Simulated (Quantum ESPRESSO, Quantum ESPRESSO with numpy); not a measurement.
## KBr: electron mobility, acoustic against temperature, fitted and tested on a withheld row

System: KBr, 1 K and 1 Br in the cell, space group Pm-3m. Cell as run: a = 3.827, b = 3.827, c = 3.827 Å, angles 90.0, 90.0, 90.0°, 2 atoms. From the study “KBr: polar coupling, polarons and model mobilities”.

Method: DFT LDA, scalar-relativistic, plane waves, PseudoDojo norm-conserving pseudopotentials (Quantum ESPRESSO 7.5). Settings shared by all rows: cutoff 72 Ry, fixed occupations. The relaxation-time mobilities include in-scattering, computed again from the inputs after a first pass without it. The continuum model cannot tell whether a carrier traps itself on a few atoms, as holes do in many halides and oxides. Two models stand side by side: the polaron model dresses the carrier and counts polar modes alone, while the relaxation-time model keeps the bare mass and adds acoustic and impurity scattering, so their mobilities need not agree. Hellwarth's formula also reads low where kT is well under the phonon energy, by about 3kT/2ħω. These are closed-form models on parabolic, isotropic bands, good for trends.

Models at n = N_ionised = 1e16 cm^-3; no intervalley or optical deformation scattering.

The table, with one value held back:

| temperature (K) | electron mobility, acoustic (cm²/Vs) |
| --- | --- |
| 100 | 27000 |
| 150 | 14700 |
| 200 | 9550 |
| 300 | 5200 |
| 400 | ? |
| 500 | 2420 |
| 700 | 1460 |

Q: Choose a law, fit it, and give the withheld electron mobility, acoustic (temperature = 400 K).

**Law.** Phonon-limited mobilities often follow a power of the temperature over a limited range, a straight line of ln μ against ln T. Only rows from 200 K up are used. In symbols, ln μ = c0 + c1 ln T, with electron mobility, acoustic in cm²/Vs.

**Fit.** Least squares on 4 rows: the means are 5.94195 for ln T and 8.1996 for ln μ; the sums about the means are Sxx = 0.916402 and Sxy = -1.37357. So c1 = Sxy/Sxx = -1.4989 and c0 = 8.1996 − c1 × 5.94195 = 17.106.

| temperature (K) | ln T | ln μ | computed | fit | computed − fit |
| --- | --- | --- | --- | --- | --- |
| 200 | 5.2983 | 9.1643 | 9550 | 9550.8 | -0.8 |
| 300 | 5.7038 | 8.5564 | 5200 | 5200.8 | -0.8 |
| 500 | 6.2146 | 7.7915 | 2420 | 2418.6 | 1.4 |
| 700 | 6.5511 | 7.2862 | 1460 | 1460.5 | -0.5 |

The exponent is c1 = -1.5, so μ goes as T^-1.5 over this range. This recovers the T^(−3/2) law that the deformation-potential formula has built in.

**Prediction.** At temperature = 400 K, ln T = 5.9915, the fit gives ln μ = 8.1253, so the law predicts 3379.0 cm²/Vs. The computed value is 3380 cm²/Vs, 1.0 above the prediction (under 0.1 % of it). The row lies between fitted rows, so this is an interpolation.

Wall times in the study that this comes from, which may hold more runs than are used here (LDA, KBr, 2 atoms, cutoff 72 Ry), on shared hosts:

| program | run | k-mesh | dense mesh | hardware | runs | wall time |
| --- | --- | --- | --- | --- | --- | --- |
| Quantum ESPRESSO's pw.x | SCF | 4×4×4 | – | 4 MPI ranks of Arm Neoverse V1 | 7 | 2.7 to 3.9 s each |
| Quantum ESPRESSO's pw.x | cell relaxation | 6×6×6 | – | 4 MPI ranks of Arm Neoverse V1 | 1 | 35 s |
| Quantum ESPRESSO's pw.x | SCF | 6×6×6 | – | 4 MPI ranks of Arm Neoverse V1 | 1 | 4.3 s |
| Quantum ESPRESSO's pw.x | states at fixed density | 18×18×18 | 18×18×18 | 4 MPI ranks of Arm Neoverse V1 | 1 | 40 s |
| Quantum ESPRESSO's pw.x | bands at fixed density | – | – | 4 MPI ranks of Arm Neoverse V1 | 8 | 1.2 to 34 s each |
| Quantum ESPRESSO's ph.x | phonons by linear response | 6×6×6 | – | 4 MPI ranks of Arm Neoverse V1 | 1 | 52 s |
| Quantum ESPRESSO's dynmat.x | zone-centre modes, IR and Raman | 6×6×6 | – | 1 thread of Arm Neoverse V1 | 2 | 0.45 to 0.46 s each |

Each time is that of one step. Some steps read the files of earlier runs, which need not all be listed here.

[Hosts, paths, dates, database ids (printed as entryN), source tags and the programs' standing remarks are cut or masked in the printed files.]
